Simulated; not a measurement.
# One crystal, many levels of theory: HfIN (layers cut from the bulk crystal)

Wanted: a ladder of band gaps for HfIN (layers cut from the bulk crystal), from density functionals to G0W0.

Program: an electronic-structure code. Level of theory: density functionals, hybrids and G0W0, plane waves, PAW. Results are calculated unless marked as measured.

This is a report of a sequence of runs, with most program output left out.

**1. Set-up**

The cell holds 6 atoms: 2 I, 2 Hf and 2 N. Cell: a = 3.641 Å, b = 3.641 Å, c = 36.900 Å, α = 90.0°, β = 90.0°, γ = 120.0°. It derives from HfIN. Vacuum lies along c.

The structure was relaxed with PBEsol-D3(BJ). In the band run's own cell and settings the largest force is 0.11 eV/Å. The runs that relaxed it are not among those shown. Spin-orbit coupling is left out unless a step names it. The Coulomb interaction is cut off across the vacuum.

The logs state that the PAW files were generated under PBE.

**2. PBEsol on the 6×6×1 mesh**

Levels along a band path and on the mesh show where this functional puts the band edges.

This step: DFT, PBEsol, plane waves, PAW; PAW set soft_1.

Contents of input.yaml:

```yaml
crystal:
  lattice:
    - [3.6411327964, 0.0, 0.0]
    - [-1.8205663982, 3.1533135003, 0.0]
    - [0.0, 0.0, 36.9]
  atoms:
    - { symbol: I, position: [0.6069530733, 0.3930469267, 0.406882821] }
    - { symbol: Hf, position: [0.27361974, 0.72638026, 0.4657295367] }
    - { symbol: "N", position: [0.9402864067, 0.0597135933, 0.4764556396] }
    - { symbol: "N", position: [0.27361974, 0.72638026, 0.5235443604] }
    - { symbol: Hf, position: [0.9402864067, 0.0597135933, 0.5342704633] }
    - { symbol: I, position: [0.6069530733, 0.3930469267, 0.593117179] }
  periodic: [true, true, false]
kpoints:
  mp_grid: { grid: [6, 6, 1] }
  band_path:
    path:
      - [0, 0, 0]
      - [0.5, 0, 0]
      - [0.3333333333333, 0.3333333333333, 0]
      - [0, 0, 0]
    npoints: 10
hamiltonian:
  xc: pbesol
  pseudopotentials: { kind: paw, paw: { folder: soft_1 }, xc_functional: pbe }
scf:
  occupations: { method: fermi_dirac, width: 0.02 }
  n_extra_bands: 6
output:
  eigenvalues: true
  forces: true
  stress: true
  write_density: true
  write_potential: true
  elf: true
  volumetric_format: npy
```

On the command line:

```sh
$ dft run input.yaml --threads 2 --pin off --max-ram 92160MiB --backend cuda --events-out ev --progress --plain --runs-dir out --devices 1 --max-vram 13GiB
```

Run time: 14 s. Hardware: 1 × NVIDIA H100 80GB HBM3 (shared by 6 runs) with 2 threads of AMD EPYC 7R13 (Zen 3), shared host; peak memory 1.1 GiB.

This step gave:

```
filled bands                    : 48
gap                             : 0.8845 eV
valence top at                  : Γ
conduction bottom at            : K
least direct gap                : 2.111 eV
cell height                     : 36.9 Å
thickness between outer atoms   : 6.872 Å
ionisation potential (top face) : 4.912 eV
electron affinity (top face)    : 4.028 eV
```

Over mesh and path the gap is 0.884 eV, from k = Γ to k = (0.333, 0.333, 0.000). The least direct gap found is 2.111 eV, at k = Γ.

**3. PBEsol+SOC on the 6×6×1 mesh**

This run has two-component orbitals with spin-orbit coupling.

This step: DFT, PBEsol with spin-orbit coupling, plane waves, PAW; PAW set soft_1.

input.yaml, the sections that differ from step 2:

```yaml
kpoints:
  mp_grid: { grid: [6, 6, 1] }
  band_path:
    path: [[0.0, 0.0, 0.0], [0.5, 0.0, 0.0], [0.3333333333, 0.3333333333, 0.0]]
    npoints: 1
hamiltonian:
  xc: pbesol
  pseudopotentials: { kind: paw_fr, paw: { folder: soft_1 }, xc_functional: pbe }
scf:
  occupations: { method: fermi_dirac, width: 0.02 }
  n_extra_bands: 12
magnetization:
  noncollinear: true
  spin_orbit: true
# crystal, output: as in step 2
```

The job ended after 16 s (1 × NVIDIA H100 80GB HBM3 (shared by 6 runs) with 2 threads; peak memory 1.4 GiB).

Numbers from this step:

```
gap                             : 0.4694 eV
valence top at                  : Γ
conduction bottom at            : K
least direct gap                : 1.628 eV
cell height                     : 36.9 Å
thickness between outer atoms   : 6.872 Å
ionisation potential (top face) : 4.487 eV
electron affinity (top face)    : 4.018 eV
```

Over mesh and listed points the gap is 0.469 eV, from k = Γ to k = (0.333, 0.333, 0.000). The least direct gap found is 1.628 eV, at k = Γ. PBEsol+SOC against PBEsol: 0.469 − 0.884 = −0.415 eV, with the same mesh, set of files (read in its fully relativistic form for the spin-orbit run) and cutoff, and both edges at the same k points. The spin-orbit run sees mesh and listed points alone, so its gap is an upper bound: the coupling can move an edge off these points, and the change over the zone, its sign included where it is small, is not known.

**4. HSE06 on the 6×6×1 mesh**

HSE06 mixes in a quarter of exact exchange at short range.

This step: DFT, HSE06, plane waves, PAW; PAW set soft_1.

input.yaml: that of step 3 with these lines changed.

```diff
@@ -19,14 +19,9 @@
 hamiltonian:
-  xc: pbesol
-  pseudopotentials: { kind: paw_fr, paw: { folder: soft_1 }, xc_functional: pbe }
+  xc: hse06
+  pseudopotentials: { kind: paw, paw: { folder: soft_1 } }
 scf:
-  occupations: { method: fermi_dirac, width: 0.02 }
-  n_extra_bands: 12
-magnetization:
-  noncollinear: true
-  spin_orbit: true
+  occupations: { method: fixed }
+  n_extra_bands: 6
 output:
   eigenvalues: true
-  forces: true
-  stress: true
   write_density: true
```

It took 49 s on 1 × NVIDIA H100 80GB HBM3 (shared by 6 runs) with 2 threads; peak memory 2 GiB.

Numbers from this step:

| Quantity | Value |
| --- | --- |
| gap | 1.740 eV |
| valence top at | Γ |
| conduction bottom at | K |
| least direct gap | 2.960 eV |
| ionisation potential (top face) | 5.445 eV |
| electron affinity (top face) | 3.704 eV |
| exact-exchange fraction | 0.25 |

Over mesh and listed points the gap is 1.740 eV, from k = Γ to k = (0.333, 0.333, 0.000). The least direct gap found is 2.960 eV, at k = Γ. HSE06 against PBEsol: 1.740 − 0.884 = +0.856 eV, with the same mesh, files and cutoff, and both edges at the same k points. The program's warnings for this run: metallic iterate; xc potential rough in thin density.

**5. G0W0@PBEsol, 6×6×1 mesh, 504 empty bands, screening to 65 eV, PAW set soft_1 files**

G0W0 replaces the xc potential by a self-energy built once from the orbitals of the start. Levels are corrected in the window of bands that the input names, at points of the mesh.

This step: G0W0 on PBEsol, plane waves, PAW; PAW set soft_1.

input.yaml: that of step 4 with these lines changed.

```diff
@@ -15,16 +15,13 @@
   mp_grid: { grid: [6, 6, 1] }
-  band_path:
-    path: [[0.0, 0.0, 0.0], [0.5, 0.0, 0.0], [0.3333333333, 0.3333333333, 0.0]]
-    npoints: 1
 hamiltonian:
-  xc: hse06
-  pseudopotentials: { kind: paw, paw: { folder: soft_1 } }
+  xc: pbesol
+  pseudopotentials: { kind: paw, paw: { folder: soft_1 }, xc_functional: pbe }
 scf:
   occupations: { method: fixed }
-  n_extra_bands: 6
-output:
-  eigenvalues: true
-  write_density: true
-  write_potential: true
-  elf: true
-  volumetric_format: npy
+  convergence: { dr2_threshold: 1.0e-10 }
+gw:
+  n_empty_bands: 504
+  ecut_chi: 65.0
+  qp_bands: [v2, c2]
+  qp_kpoints: band_edges
+  screening: { model: contour_deformation }
```

Run time: 58 s. Hardware: 1 × NVIDIA H100 80GB HBM3 (shared by 6 runs) with 2 threads; peak memory 2.1 GiB.

This step gave:

```yaml
bands_summed: 552
plane_waves_in_the_screening_matrix: 547
g0w0_gap_over_the_corrected_points: 2.371 eV
k_of_the_valence_top: 0, 0, 0
k_of_the_conduction_bottom: 0.3333, 0.3333, 0
starting_gap_on_the_mesh: 0.8845 eV
z_at_the_valence_top: 0.7875
z_at_the_conduction_bottom: 0.7905
least_direct_g0w0_gap_over_the_corrected_points: 3.263 eV
```

Over 6 of 7 irreducible mesh points the G0W0 gap is 2.371 eV, from k = Γ to k = (0.333, 0.333, 0.000). The PBEsol gap of this run on the mesh is 0.884 eV. The two states that bound the G0W0 gap lie that far apart at the start, so the correction of the gap is 2.371 − 0.884 = +1.487 eV. The program's warnings for this run: metallic iterate.

**6. All levels together**

Each gap is the least one over the points named; times are wall times on shared hosts, not benchmarks. A G0W0 time includes the run's own self-consistent start. Runs with listed points see these and the mesh alone, so an edge that moves elsewhere is missed. Rows marked * are further runs, not shown as steps, whose inputs differ from the G0W0 step on the same start in the columns given; solver thresholds can differ too.

| level | mesh | files, cutoff | bands summed, screening | points | gap (eV) | valence top | conduction bottom | least direct gap (eV) | time |
| --- | --- | --- | --- | --- | --- | --- | --- | --- | --- |
| PBEsol | 6×6×1 | soft_1 PAW, 420 eV | - | mesh and path | 0.884 | Γ | (0.333, 0.333, 0.000) | 2.111 | 14 s |
| PBEsol+SOC | 6×6×1 | soft_1 PAW, 420 eV | - | mesh and listed points | 0.469 | Γ | (0.333, 0.333, 0.000) | 1.628 | 16 s |
| HSE06 | 6×6×1 | soft_1 PAW, 420 eV | - | mesh and listed points | 1.740 | Γ | (0.333, 0.333, 0.000) | 2.960 | 49 s |
| G0W0@PBEsol* | 6×6×1 | soft_1 PAW, 420 eV | 255, 36 eV | 6 of 7 irreducible mesh points | 2.268 | Γ | (0.333, 0.333, 0.000) | 3.083 | 25 s |
| G0W0@PBEsol | 6×6×1 | soft_1 PAW, 420 eV | 552, 65 eV | 6 of 7 irreducible mesh points | 2.371 | Γ | (0.333, 0.333, 0.000) | 3.263 | 58 s |

**7. What came out**

* PBEsol, over mesh and path: 0.884 eV
* PBEsol+SOC, over mesh and listed points: 0.469 eV
* HSE06, over mesh and listed points: 1.740 eV
* G0W0@PBEsol (552 bands, 6×6×1), over 6 of 7 irreducible mesh points: 2.371 eV
* known limits: finite bands, screening cutoff and k mesh; no spin-orbit coupling in G0W0; screening cutoff under 40 eV in some runs

What this shows: The rows run from 0.469 eV (PBEsol+SOC) to 2.371 eV (G0W0@PBEsol (552 bands, 6×6×1)). They differ in bands and screening cutoff of G0W0 and the points over which the gap was sought as well as in level, so only pairs that share these are like for like. PBEsol+SOC against PBEsol: 0.469 − 0.884 = −0.415 eV, with the same mesh, set of files (read in its fully relativistic form for the spin-orbit run) and cutoff, and both edges at the same k points. The spin-orbit run sees mesh and listed points alone, so its gap is an upper bound: the coupling can move an edge off these points, and the change over the zone, its sign included where it is small, is not known. HSE06 against PBEsol: 1.740 − 0.884 = +0.856 eV, with the same mesh, files and cutoff, and both edges at the same k points. G0W0@PBEsol (552 bands, 6×6×1) moves the gap of its own start on the mesh by 2.371 − 0.884 = +1.487 eV, between the same two levels. Both edges that PBEsol shows over mesh and path lie at k points where levels were corrected. Levels at other points were not corrected, so a lower G0W0 gap elsewhere in the zone is not ruled out. What spin-orbit coupling does to the G0W0 levels was not computed, so no sum with the G0W0 gap is formed. For G0W0@PBEsol: from 255 bands and 36 eV to 552 bands and 65 eV the gap moves by 2.371 − 2.268 = +0.103 eV; bands and screening cutoff rise together, so their parts are not told apart. Two runs can't test a law of convergence, so the limit is not known. For G0W0@PBEsol (552 bands, 6×6×1): the program's warnings for this run: metallic iterate. For the further run with 255 bands on the 6×6×1 mesh, the program warns: metallic iterate. The G0W0 runs are scalar-relativistic. No pair of G0W0 runs that differ in the mesh alone is shown (6×6×1 is a supercell whose nearest images lie 22 Å apart), so the error from the mesh is not known here. G0W0 is shown with one set of atomic data (soft_1 PAW), so the error from the files is not known here. A screening cutoff under 40 eV is crude: G0W0@PBEsol with 255 bands at 36 eV.

[Paths, hosts, dates, memory and timing lines, banners, echoed tables and standing remarks are left out of the program output.]

[Logs are printed without paths, hosts, clocks, repeated set-up lines and the standing remarks that a program may print on its own settings, such as how far it seeks lower states.]

[Runs of the session that timed out or met a known fault of the program may be left out.]

[Cells called generated may have been cut or substituted from an entry of the Crystallography Open Database or the Materials Project.]

[Hosts, paths, dates, database ids (printed as entryN), source tags and the programs' standing remarks are cut or masked in the printed files.]
